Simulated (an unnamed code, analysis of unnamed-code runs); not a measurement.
# A hop of O in SnO2 (P4_2/mnm), charge +2, part 4 of 4

Aim: the barrier of one jump in SnO2 (P4_2/mnm) at charge +2: V_O hop (2.9 Å). The model is a cell of 72 host atoms with 1 O taken out; O is the atom that moves.

unnamed code; plane-wave PAW DFT, PBEsol; nudged elastic band between two relaxed defect structures at fixed charge in a uniform background.

So far, barrier forward (eV): step 4 (nudged elastic band, charge +2, PBEsol) 1.26; step 6 (barrier from single points, PBEsol, denser k-mesh) 1.26; step 8 (barrier from single points, LDA, LDA PBEsol, analysis of unnamed-code runs) 1.31; step 10 (barrier from single points, r2SCAN) 1.41.

## (11) Single point at the top of the path, PBEsol

A single point at the top of the band gives the levels near the gap and the populations there.

This step: plane-wave PAW DFT, PBEsol; single point of a defect supercell on a structure of the PBEsol path.

The input, qp2.top.probe/input.yaml:

```yaml
crystal:
  lattice:
    - [9.53680188, 0.0, 0.0]
    - [0.0, 9.53680188, 0.0]
    - [0.0, 0.0, 9.63728464]
  atoms:
    - { symbol: Sn, position: [0.23646178, 0.23910248, 0.15377355] }
    - { symbol: Sn, position: [4.343e-05, -0.01036779, -0.00245485] }
[... 4 atom lines left out ...]
    - { symbol: Sn, position: [0.25481157, 0.26756116, 0.50656149] }
[... 1 atom line left out ...]
    - { symbol: O, position: [0.08609751, 0.3989762, 0.50113187] }
[... 2 atom lines left out ...]
    - { symbol: O, position: [0.35138948, 0.46691564, 0.44251262] }
[... 5 atom lines left out ...]
    - { symbol: O, position: [0.35598822, 0.34039581, 0.67921887] }
[... 3 atom lines left out ...]
    - { symbol: O, position: [0.40243443, 0.58954151, 0.16686893] }
[... 2 atom lines left out ...]
    - { symbol: Sn, position: [0.23505035, 0.75629786, 0.49693761] }
[... 2 atom lines left out ...]
    - { symbol: O, position: [0.14621094, 0.65823373, 0.33184625] }
[... 9 atom lines left out ...]
    - { symbol: O, position: [0.59149101, 0.39272157, 0.1639887] }
[... 5 atom lines left out ...]
    - { symbol: O, position: [0.61282734, 0.41210143, 0.50009097] }
[... 16 atom lines left out ...]
    - { symbol: Sn, position: [0.51879456, 0.49922888, 0.32657092] }
[... 2 atom lines left out ...]
    - { symbol: O, position: [0.64932706, 0.66167167, 0.33500092] }
[... 2 atom lines left out ...]
    - { symbol: Sn, position: [0.51020694, 0.48531059, 0.67044881] }
[... 3 atom lines left out ...]
    - { symbol: O, position: [0.84712403, 0.84688152, 0.66790016] }
total_charge: 2
basis:
  ecutwfc: 420
  xc_grid: 2
hamiltonian:
  xc: pbesol
kpoints:
  mp_grid: { grid: [1, 1, 1], shift: [0.25, 0.25, 0.25] }
scf:
  occupations: { method: fixed }
  max_iter: 150
output:
  forces: true
  eigenvalues: true
  eigenstates: { localisation: true }
  populations: true
  write_density: true
  write_potential: true
  volumetric_format: npy
  elf: true
checkpoint:
  write: "../qp2.top.probe.run"
  compress: false
  write_wavefunctions: false
  write_every: 100000
```

On the command line:

```console
$ dft run input.yaml --threads 4 --pin off --max-ram 14131MiB --backend cpu --events-out ev --progress --plain --runs-dir out
```

Numbers of over 12 decimals in the logs are rounded to 6 here.

The log of the run:

```text
[...]
Crystal: 71 atoms, lattice volume = 876.517 Å³
Basis set: ecut = 420 eV, 17113 PW (Γ), exchange–correlation on 128×128×144 points (8 copies of the dense FFT grid, shifted against one another)
Bands: 379, of which v1, the nominal top of the filled ones, is band 308 counted from 1 (307 counted from 0)
Symmetry: 1 space group operations
[...]
k-points: 1
[...]
SCF iter   1: F=—  HF=-169174.527712 eV  |F-HF|=—  |Δ(HF+E_count)|=         —  Δρ=1.32e-2  dr2=1.50e0  ethr=1.77e-3  ⟨swp⟩=4.0  Hψ=1377  notcnv=0  defer=69
[...]
SCF iter  10: F=-169174.080913 eV  HF=-169174.080913 eV  |F-HF|=3.30e-8  |Δ(HF+E_count)|=   3.67e-8  Δρ=2.69e-6  dr2=5.83e-8  ethr=1.62e-11  ⟨swp⟩=19.0  Hψ=3779  notcnv=0
SCF 1 converged in 10 iterations: F = -169174.080913 eV  dr2 = 5.83e-8
[...]
SCF converged after 10 iterations
Free energy (F): -169174.080913 eV
[...]
[... 2 atoms left out ...]
  atom  28  O     -0.00125255     0.00051633    -0.00070288
  [... 15 atoms left out ...]
  atom  44  O      0.00010001     0.00636691    -0.00253403
  [... 16 atoms left out ...]
  atom  61  Sn    -0.00576804    -0.00342419    -0.00382943
[...]
atom  67  Sn    -0.00158887    -0.00644501     0.00168013
[...]
max |Σ_I F_I| component: 3.79e-5 eV/Å
--- Band table (eV) ---
[...]
--- Löwdin populations: 71 sites ---
  site symbol       q [e]
     0     Sn     12.3053
     1     Sn     12.2720
[...]
6     Sn     12.3097
  [... 1 atom left out ...]
     8      O      6.7618
[...]
11      O      6.7475
[...]
17      O      6.7612
[...]
21      O      6.7675
[...]
24     Sn     12.3027
[...]
27      O      6.7512
  [... 15 atoms left out ...]
    43      O      6.7548
  [... 16 atoms left out ...]
    60     Sn     12.3187
  [... 5 atoms left out ...]
    66     Sn     12.3025
  [... 4 atoms left out ...]
  spilling = 0.005070 (of n_electrons = 616.000000)
[key lines of the parts left out:]
Fermi energy:    8.836308 eV
```

It took 40 s on 4 threads of Arm Neoverse V1, shared host; peak memory 1.9 GiB.

This step gave:

```yaml
free_energy: -169174.0809 eV
```

States next to the filling edge at the first k-point, on the run's own zero (eigenstates.tsv). The participation number counts the atoms that a state is spread over, of 71; bands count from 0.

| spin | band | energy (eV) | occupation | participation | largest share on | share |
| --- | --- | --- | --- | --- | --- | --- |
| both | 302 | 8.415 | 2.00 | 32.2 | O9 | 0.08 |
| both | 303 | 8.469 | 2.00 | 25.3 | O17 | 0.11 |
| both | 304 | 8.496 | 2.00 | 24.6 | O62 | 0.09 |
| both | 305 | 8.541 | 2.00 | 28.3 | O24 | 0.08 |
| both | 306 | 8.682 | 2.00 | 8.6 | O12 | 0.30 |
| both | 307 | 8.836 | 2.00 | 28.9 | O12 | 0.11 |
| both | 308 | 10.709 | 0.00 | 55.4 | O12 | 0.04 |
| both | 309 | 11.796 | 0.00 | 31.2 | Sn67 | 0.08 |
| both | 310 | 12.226 | 0.00 | 27.4 | Sn25 | 0.14 |
| both | 311 | 12.480 | 0.00 | 51.4 | Sn1 | 0.05 |
| both | 312 | 12.752 | 0.00 | 42.9 | Sn1 | 0.06 |

Under PBEsol at one point at (¼, ¼, ¼), the highest filled state is spread over 29 of 71 atoms, and the lowest empty one, 1.87 eV above it, is spread over 55 of 71 atoms.

Löwdin populations of the atoms near the centre, and their excess over far atoms of the same element, which can also hold differences between inequivalent host sites (the log counts sites from 0):

| atom | distance from the centre (Å) | electrons | excess |
| --- | --- | --- | --- |
| O12 | 0.34 | 6.747 | -0.022 |
| Sn61 | 1.64 | 12.319 | 0.038 |
| Sn7 | 2.42 | 12.310 | 0.029 |
| O44 | 2.47 | 6.755 | -0.015 |
| O22 | 2.67 | 6.767 | -0.002 |
| Sn67 | 2.77 | 12.303 | 0.021 |
| O18 | 2.83 | 6.761 | -0.009 |
| O28 | 2.93 | 6.751 | -0.018 |

Electrostatic potential energy in the ac plane at fractional y = 0.472, through the centre, with atoms of O and Sn within 0.45 Å of it. With pseudopotentials it is smooth inside the atoms' cores, unlike the true potential.

Ten even steps from '_' (-10 eV) to '@' (23 eV), each cell a mean:
```
@@==..==**########**==..++@@##..::**##########**::..##
..__--++############++::__..__..==**##########**==..__
--====++############**++==----====**############**++==
++==::::**############****++++==::==##############****
++==--==##############**++========++############****++
..::==**############**++::....::==**##########**++--..
++..::++############++::..****::..++##########**--..==
@@++__==**########**++..==@@@@++__==**########++..--@@
%%--..==**########**++..::%%%%--..++**########++::..##
....--**############**==........--**##########**==....
--==++**############****==----==--++############**++--
++==--++########++----******++--__..**############****
++====++######**______::**++++==..--**##########****++
..::==**######**______..==::::::==++##########**++--..
++..::++**######==....::..::--..::++**########**--..==
@@++__==**########**++::..%%@@**__==**########++::::@@
%%--..==**##########++::..%%@@++__==**########++::..##
....--++############**==....::..::++**########**==....
--====++##############**==--::--++**############**++--
++++....**############****++++====**##############****
++++----**############**++++++++++**############****++
..::==**############**==::....--++**############++--..
++....++**########**++....++--__--**##########**--__--
@@**__==**########**==..##@@@@::::++##########++::::@@
```
Columns run along a (9.5 Å; values clipped at the 3rd and 97th percentile), rows up along c (9.6 Å). Atoms in or near the plane, at fractional coordinates: O at (0.35, 0.44), Sn at (0.00, 0.00), Sn at (0.00, 0.33), Sn at (0.00, 0.67), Sn at (0.50, 0.00), Sn at (0.52, 0.33), Sn at (0.51, 0.67).

ELF in the ac plane at fractional y = 0.472, through the centre, with atoms of O and Sn within 0.45 Å of it. It is the smooth field of the valence electrons, not physical close to the nuclei.

Ten even steps from '0' (0.01) to '9' (0.83), each cell a mean:
```
012100001212100221000122220
223320000011222233100001122
247873000012113688620001111
379995100233114799830012211
268984100122113688620001211
235641000011122345300000112
112210000112200121000011121
012100001222100121000122210
012100001112100121000122220
123310000011222234200001122
257751013443113588730001111
379971048997314899951002211
368861179789413799840001211
235530289678422356510000112
112200279996211222100011121
012100036753100121000232210
012100001112200121000122220
223431000011221222100001122
247874100232112466300001111
269996100343114788510012211
258985100132113788510001211
225652000011122354200000112
112210001112211221000011121
012100012222000120000132210
```
Columns run along a (9.5 Å), rows up along c (9.6 Å). Atoms in or near the plane, at fractional coordinates: O at (0.35, 0.44), Sn at (0.00, 0.00), Sn at (0.00, 0.33), Sn at (0.00, 0.67), Sn at (0.50, 0.00), Sn at (0.52, 0.33), Sn at (0.51, 0.67).

Valence density in the ac plane at fractional y = 0.472, through the centre, with atoms of O and Sn within 0.45 Å of it. It is the smooth field of the valence electrons, not physical close to the nuclei.

Ten steps, logarithmic in the rise over the least value, from '0' (0 e/Å³) to '9' (11 e/Å³), each cell a mean:
```
874200000124798631000011358
543210000113465432100001235
334421000012223443200001122
245531000111123454210001111
245531000112223444210001112
443320000112344432100001123
763210000113688631000011257
974200000124799841000012369
874100000113699741000012368
543210000112455432100001235
334320001222223444210001122
345421124553213465310001111
344421136875323455310001112
443210147886333443200001123
763200125664467532100011257
974200012333689852000012369
874200000113689742000012368
543210000012466532000001235
334431000011233432100001122
245542000112123443100001111
235531000112223443100001111
433321000112333332100001123
763210000123676421000011246
984200001125899631000012369
```
Columns run along a (9.5 Å), rows up along c (9.6 Å). Atoms in or near the plane, at fractional coordinates: O at (0.35, 0.44), Sn at (0.00, 0.00), Sn at (0.00, 0.33), Sn at (0.00, 0.67), Sn at (0.50, 0.00), Sn at (0.52, 0.33), Sn at (0.51, 0.67).

The distance between the highest filled and the lowest empty level goes from 1.84 eV at the start to 1.87 eV at the top.

## (12) Results

```json
{
  "barrier forward": "1.26 eV",
  "barrier backward": "1.27 eV",
  "end less start": "-0.01 eV",
  "hop length": "2.74 Å",
  "band iterations, as the log counts them": "9",
  "barrier from single points, PBEsol, denser k-mesh": "1.26 eV",
  "barrier from single points, LDA": "1.31 eV",
  "barrier from single points, r2SCAN": "1.41 eV"
}
```

**Reading.** The top of the band lies 1.26 eV above the start and 1.27 eV above the end. With an assumed prefactor of 1e13 per second it gives one hop a second along this one path at about 490 K; whether such hops link up through the crystal wasn't checked. Across functionals on this path (PBEsol 1.262, LDA 1.311 and r2SCAN 1.408 eV) the forward values spread by 0.146 eV. The order of the top as a saddle was not checked for all atoms, so a bent path could be lower. No image-charge correction is applied; it largely cancels along a path if the charge stays localised alike. Limits: one k-point off the zone centre stands for the whole zone; spin–orbit coupling, which can matter with heavy atoms, is left out.

[Logs are printed without paths, hosts, clocks, repeated set-up lines and the standing remarks that a program may print on its own settings, such as how far it seeks lower states.]

[Hosts, paths, dates, database ids (printed as entryN), source tags and the programs' standing remarks are cut or masked in the printed files.]
